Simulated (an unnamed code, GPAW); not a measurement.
# SnSeO (model structure): what the settings do to the optical spectrum, part 2 of 2

Aim: to see which settings the spectrum of SnSeO (model structure) depends on. The cell was made here by substitution or stacking, whether or not such a phase is known. The cell is first relaxed with the unnamed code.

GPAW 26.7.0; DFT, revPBE, plane-wave PAW (GPAW data sets), scalar-relativistic, RPA, optical limit.

So far. Step 3 (Ground state): There are states at the Fermi level within the smearing, so the occupations stay smeared and the carriers get a Drude term.

### Step 7. Local-field cutoff, 100 eV

The size of the dielectric matrix is changed.

File df.py:

```python
from gpaw.response.df import DielectricFunction

df = DielectricFunction('full.gpw', frequencies={'type': 'nonlinear', 'domega0': 0.03, 'omega2': 8},
                        ecut=100,
                        eta=0.05,
                        nbands=49,
                        truncation='2D',
                        rate=0.03,
                        txt='df.txt')
for direction in ['z']:
    df.get_polarizability(xc='RPA', direction=direction, filename=f'df_{direction}.csv')
```

Command:

```sh
$ OMP_NUM_THREADS=1 python df.py
```

Numbers of over 12 decimals in the logs are rounded to 6 here.

The program printed:

```text
Using integrator: PointIntegrator
NonLinearFrequencyDescriptor(from 0.000 to 43.235 eV, 446 points)
Nonperiodic BCs:  [False False  True]
Using integrator: PointIntegrator
NonLinearFrequencyDescriptor(from 0.000 to 43.235 eV, 446 points)
Nonperiodic BCs:  [False False  True]
Using integrator: PointIntegrator

Calculating chi0 body with:
    Ground state adapter containing:
    Number of spins: 1
    Number of kpoints: 900
    Number of irreducible kpoints: 91
    Number of completely occupied states: 11
    Number of partially occupied states: 14

[...]
Integral kind: spectral function wings

Calculating drude chi0 with:
    Number of frequency points:446
    Plasma frequency decay rate: 0.03 eV

    Ground state adapter containing:
    Number of spins: 1
    Number of kpoints: 900
    Number of irreducible kpoints: 91
    Number of completely occupied states: 11
    Number of partially occupied states: 14

Symmetries of q_c:
    Direct symmetries (Uq -> q): 6
    Indirect symmetries (TUq -> q): 6
In total 12 allowed symmetries.

91 groups of equivalent kpoints. 89.888889% reduction.

Integral kind: intraband
Plasma frequency:
[[0.57-0.j 0.  +0.j 0.  -0.j]
 [0.  +0.j 0.57-0.j 0.  +0.j]
 [0.  -0.j 0.  +0.j 0.01+0.j]]
```

The Im polarisability per area has structure finer than the step of the table below, so its rows give means over 0.5 eV, whole bins alone (the curve runs from 0.305 to 15.0 eV). Peaks (eV: height): base run 10.81: 0.132, 14.31: 0.280; local-field cutoff, 100 eV 10.88: 0.133, 14.40: 0.276.

The runs together. Im polarisability per area against photon energy; means over each step:

| photon energy (eV) | base run (Å) | local-field cutoff, 100 eV (Å) |
| --- | --- | --- |
| 1.0 | 6.9e-4 | 7.1e-4 |
| 1.5 | 7.6e-4 | 7.4e-4 |
| 2.0 | 0.00276 | 0.00245 |
| 2.5 | 0.0111 | 0.00970 |
| 3.0 | 0.0221 | 0.0192 |
| 3.5 | 0.0150 | 0.0158 |
| 4.0 | 0.0122 | 0.0119 |
| 4.5 | 0.0114 | 0.0113 |
| 5.0 | 0.0143 | 0.0143 |
| 5.5 | 0.0269 | 0.0250 |
| 6.0 | 0.0417 | 0.0408 |
| 6.5 | 0.0331 | 0.0336 |
| 7.0 | 0.0413 | 0.0417 |
| 7.5 | 0.0545 | 0.0538 |
| 8.0 | 0.0641 | 0.0637 |
| 8.5 | 0.0950 | 0.0937 |
| 9.0 | 0.0972 | 0.0974 |
| 9.5 | 0.0912 | 0.0917 |
| 10.0 | 0.109 | 0.107 |
| 10.5 | 0.123 | 0.123 |
| 11.0 | 0.127 | 0.128 |
| 11.5 | 0.115 | 0.117 |
| 12.0 | 0.117 | 0.119 |
| 12.5 | 0.102 | 0.103 |
| 13.0 | 0.156 | 0.156 |
| 13.5 | 0.181 | 0.179 |
| 14.0 | 0.222 | 0.220 |
| 14.5 | 0.254 | 0.251 |

### Step 8. Carrier damping, 0.4 eV

The carriers' scattering rate is a typed number in the Drude term.

File df.py:

```python
from gpaw.response.df import DielectricFunction

df = DielectricFunction('full.gpw', frequencies={'type': 'nonlinear', 'domega0': 0.03, 'omega2': 8},
                        ecut=50,
                        eta=0.05,
                        nbands=49,
                        truncation='2D',
                        rate=0.4,
                        txt='df.txt')
for direction in ['x']:
    df.get_polarizability(xc='RPA', direction=direction, filename=f'df_{direction}.csv')
```

Command:

```sh
$ OMP_NUM_THREADS=1 python df.py
```

The program printed:

```text
Using integrator: PointIntegrator
NonLinearFrequencyDescriptor(from 0.000 to 43.235 eV, 446 points)
Nonperiodic BCs:  [False False  True]
Using integrator: PointIntegrator
NonLinearFrequencyDescriptor(from 0.000 to 43.235 eV, 446 points)
Nonperiodic BCs:  [False False  True]
Using integrator: PointIntegrator

Calculating chi0 body with:
    Ground state adapter containing:
    Number of spins: 1
    Number of kpoints: 900
    Number of irreducible kpoints: 91
    Number of completely occupied states: 11
    Number of partially occupied states: 14

[...]
Integral kind: spectral function wings

Calculating drude chi0 with:
    Number of frequency points:446
    Plasma frequency decay rate: 0.4 eV

    Ground state adapter containing:
    Number of spins: 1
    Number of kpoints: 900
    Number of irreducible kpoints: 91
    Number of completely occupied states: 11
    Number of partially occupied states: 14

Symmetries of q_c:
    Direct symmetries (Uq -> q): 6
    Indirect symmetries (TUq -> q): 6
In total 12 allowed symmetries.

91 groups of equivalent kpoints. 89.888889% reduction.

Integral kind: intraband
Plasma frequency:
[[0.57-0.j 0.  +0.j 0.  -0.j]
 [0.  +0.j 0.57-0.j 0.  +0.j]
 [0.  -0.j 0.  +0.j 0.01+0.j]]
```

The runs together. Table of absorbance of the free sheet by photon energy; read off at these points:

| photon energy (eV) | base run (%) | carrier damping, 0.4 eV (%) |
| --- | --- | --- |
| 0.50 | 1.20 | - |
| 1.00 | 0.438 | - |
| 1.50 | 0.565 | 0.652 |
| 2.00 | 1.41 | 1.46 |
| 2.50 | 1.99 | 2.03 |
| 3.00 | 3.22 | 3.24 |
| 3.50 | 2.66 | 2.68 |
| 4.00 | 6.29 | 6.30 |
| 4.33 | 14.3 | 14.3 |
| 4.50 | 13.7 | 13.7 |
| 4.70 | 11.8 | 11.8 |
| 5.00 | 15.5 | 15.5 |
| 5.08 | 16.4 | 16.4 |
| 5.50 | 8.94 | 8.94 |
| 6.00 | 9.67 | 9.67 |
| 6.50 | 12.9 | 12.9 |
| 7.00 | 10.1 | 10.1 |
| 7.10 | 10.9 | 10.9 |
| 7.50 | 9.06 | 9.07 |
| 8.00 | 8.42 | 8.43 |
| 8.50 | 7.01 | 7.01 |
| 9.00 | 8.01 | 8.01 |
| 9.50 | 6.14 | 6.14 |
| 10.00 | 6.09 | 6.10 |
| 10.50 | 8.68 | 8.68 |
| 11.00 | 6.16 | 6.17 |
| 11.50 | 4.84 | 4.85 |
| 12.00 | 5.60 | 5.61 |
| 12.50 | 4.36 | 4.37 |
| 13.00 | 4.08 | 4.08 |
| 13.50 | 4.41 | 4.41 |
| 14.00 | 4.68 | 4.68 |
| 14.50 | 3.73 | 3.73 |

The most distinct maxima of the absorbance of the free sheet (base run) lie at 4.33, 5.08, 6.44, 8.03 and 10.66 eV, the highest at 5.08 eV.

### Step 9. Results

In words: The carriers' damping of 0.03 eV is typed, not computed; it shapes the response at the lowest energies. Spin-orbit coupling is left out although heavy atoms are present. GPAW gives the polarisability directly, with the Coulomb interaction cut off across the sheet. In this version of GPAW the matrix elements of the optical limit are incomplete, which can lower ε − 1 by up to a tenth where first-row anions or d states rule, and shift it by more in d metals. GPAW's carrier term has the form −ωp²/(ω + i·rate)², which damps like twice the rate and fails at low energy, so the curves leave the lowest energies out. In the base run the sum runs over mesh points 0.07 Å⁻¹ apart with no interpolation, so peaks are partly noise of the mesh, and the Drude plasma energy, a sum over the Fermi surface, isn't converged.

[Machine, clock and banner lines and Python warnings are left out of the logs.]

[Logs are printed without paths, hosts, clocks, repeated set-up lines and the standing remarks that a program may print on its own settings, such as how far it seeks lower states.]

[Hosts, paths, dates, database ids (printed as entryN), source tags and the programs' standing remarks are cut or masked in the printed files.]
